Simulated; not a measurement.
Consider FeNi3, space group I4/mmm.

```cif
data_structure
_symmetry_space_group_name_H-M 'P 1'
_symmetry_Int_Tables_number 1
_cell_length_a 8.6656
_cell_length_b 7.0792
_cell_length_c 3.5340
_cell_angle_alpha 90.000
_cell_angle_beta 65.932
_cell_angle_gamma 35.221
_cell_volume 88.41
loop_
_atom_site_label
_atom_site_type_symbol
_atom_site_fract_x
_atom_site_fract_y
_atom_site_fract_z
_atom_site_occupancy
Fe1 Fe 0.00000 0.00000 0.00000 1
Fe2 Fe 0.50000 0.00000 0.00000 1
Ni3 Ni 0.00000 0.50000 0.00000 1
Ni4 Ni 0.50000 0.50000 0.00000 1
Ni5 Ni 0.00000 0.25000 0.50000 1
Ni6 Ni 0.50000 0.25000 0.50000 1
Ni7 Ni 0.50000 0.75000 0.50000 1
Ni8 Ni 0.00000 0.75000 0.50000 1
```

Level of theory: PBEsol; plane-wave spin-polarised DFT, collinear, default PAW files, self-consistent single point. Run with cutoff 420 eV, 7×14×14 k-mesh, Fermi-Dirac occupations, smearing width 0.1 eV, initial order antiferro q=(1/2,1/2,1/2) +-+-+--+, supercell matrix ([2, 0, 0], [1, 1, 0], [1, 0, 1]), start orbitals atoms, PAW set soft 2, starting moments 2.8 -2.8 1 -1 1 -1 -1 1 μB. The run is spin-polarised. Functional: PBEsol. The cell is a computed entry of a database, at its computed volume; whether it is the phase that this substance takes at low temperature was not checked, so the results belong to this structure alone.

In doubt: warnings of the run leave room for a lower electronic state, so energies may not be the lowest and differences between runs may mislead.

Predict the site moment.

The site moments add up to -9.46 μB, near the cell's -9.19 μB; the space between the atoms is polarised against them. Symmetry leaves 3 kinds of site among the 8 atoms, and equivalent atoms carry values of equal size. Of the site moment by atom, the largest in size is -2.80 μB, on Fe2.

Site moment by atom:

| atom | site moment (μB) |
| --- | --- |
| Fe1 | -2.80 |
| Fe2 | -2.80 |
| Ni3 | -0.63 |
| Ni4 | -0.63 |
| Ni5 | -0.65 |
| Ni6 | -0.65 |
| Ni7 | -0.65 |
| Ni8 | -0.65 |

Measured cost: 3.8 min on 4 threads of Intel Xeon at 2.70GHz, shared host (SCF, PBEsol, spin-polarised, FeNi3, 8 atoms, k-mesh 7×14×14, cutoff 420 eV).

[Logs and program files are shortened in this print: banners, set-up blocks, solver, clock and traceback lines can be left out without a mark of their own.]

[Logs are printed without paths, hosts, clocks, repeated set-up lines and the standing remarks that a program may print on its own settings, such as how far it seeks lower states.]

[Hosts, paths, dates, database ids (printed as entryN), source tags and the programs' standing remarks are cut or masked in the printed files.]

[Where a cell is said to come from a database of computed structures, the database is the Materials Project.]
